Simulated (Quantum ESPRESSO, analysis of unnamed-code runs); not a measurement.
Records of electronic-structure calculations.

### Migration in In2O3 (R-3c): V_O hop (2.8 Å), charge +2 (Quantum ESPRESSO)

The cell holds 79 atoms: 32 In and 47 O. Its edges and angles: a = 11.552 Å, b = 11.552 Å, c = 11.552 Å, α = 56.8°, β = 56.8°, γ = 56.8°. It derives from In2O3 (space group R-3c). Nearest the centre at fractional (0.375, 0.449, 0.801): O37 at 1.31 Å, In11 at 1.88 Å, In12 at 1.89 Å, O6 at 2.35 Å, O38 at 2.57 Å, O19 at 2.60 Å, In73 at 2.62 Å, In33 at 2.86 Å. The cell carries charge +2.

* method: Quantum ESPRESSO plane-wave DFT, PBEsol, GBRV 1.5 PBEsol potentials; relaxation of all atoms of a defect supercell at fixed charge in a uniform background (and 1 further level or step)
* program: Quantum ESPRESSO 7.5
* settings of one run: cutoff 489.805 eV, 352 bands, potential files In: in_pbesol_v1.4.uspp.F.UPF, O: o_pbesol_v1.2.uspp.F.UPF, valence In: 13.0, O: 6.0 e, potential kinds In: us, O: us, k points zone centre
* cost: 3 runs, 47 min in all on 8 MPI ranks of Arm Neoverse V2, shared host (the runs of this entry)
* notes: The cell carries charge +2 in a uniform background. Limits: sampling at the zone centre alone can move energies of charged and open-shell states by tenths of an eV or more in cells of this size; spin–orbit coupling, which can matter with heavy atoms, is left out. The cutoff of 36 Ry is under the 40 Ry advised for these potentials.
* barrier forward: 0.58 eV
* barrier backward: 0.58 eV
* end less start: 0.00 eV
* hop length: 2.61 Å
* band iterations, as the log counts them: 10

The top of the band lies 0.58 eV above the start and 0.58 eV above the end, which are alike in energy and neighbours. With an assumed prefactor of 1e13 per second it gives one hop a second along this one path at about 230 K; whether such hops link up through the crystal wasn't checked.

[Hosts, paths, dates, database ids (printed as entryN), source tags and the programs' standing remarks are cut or masked in the printed files.]
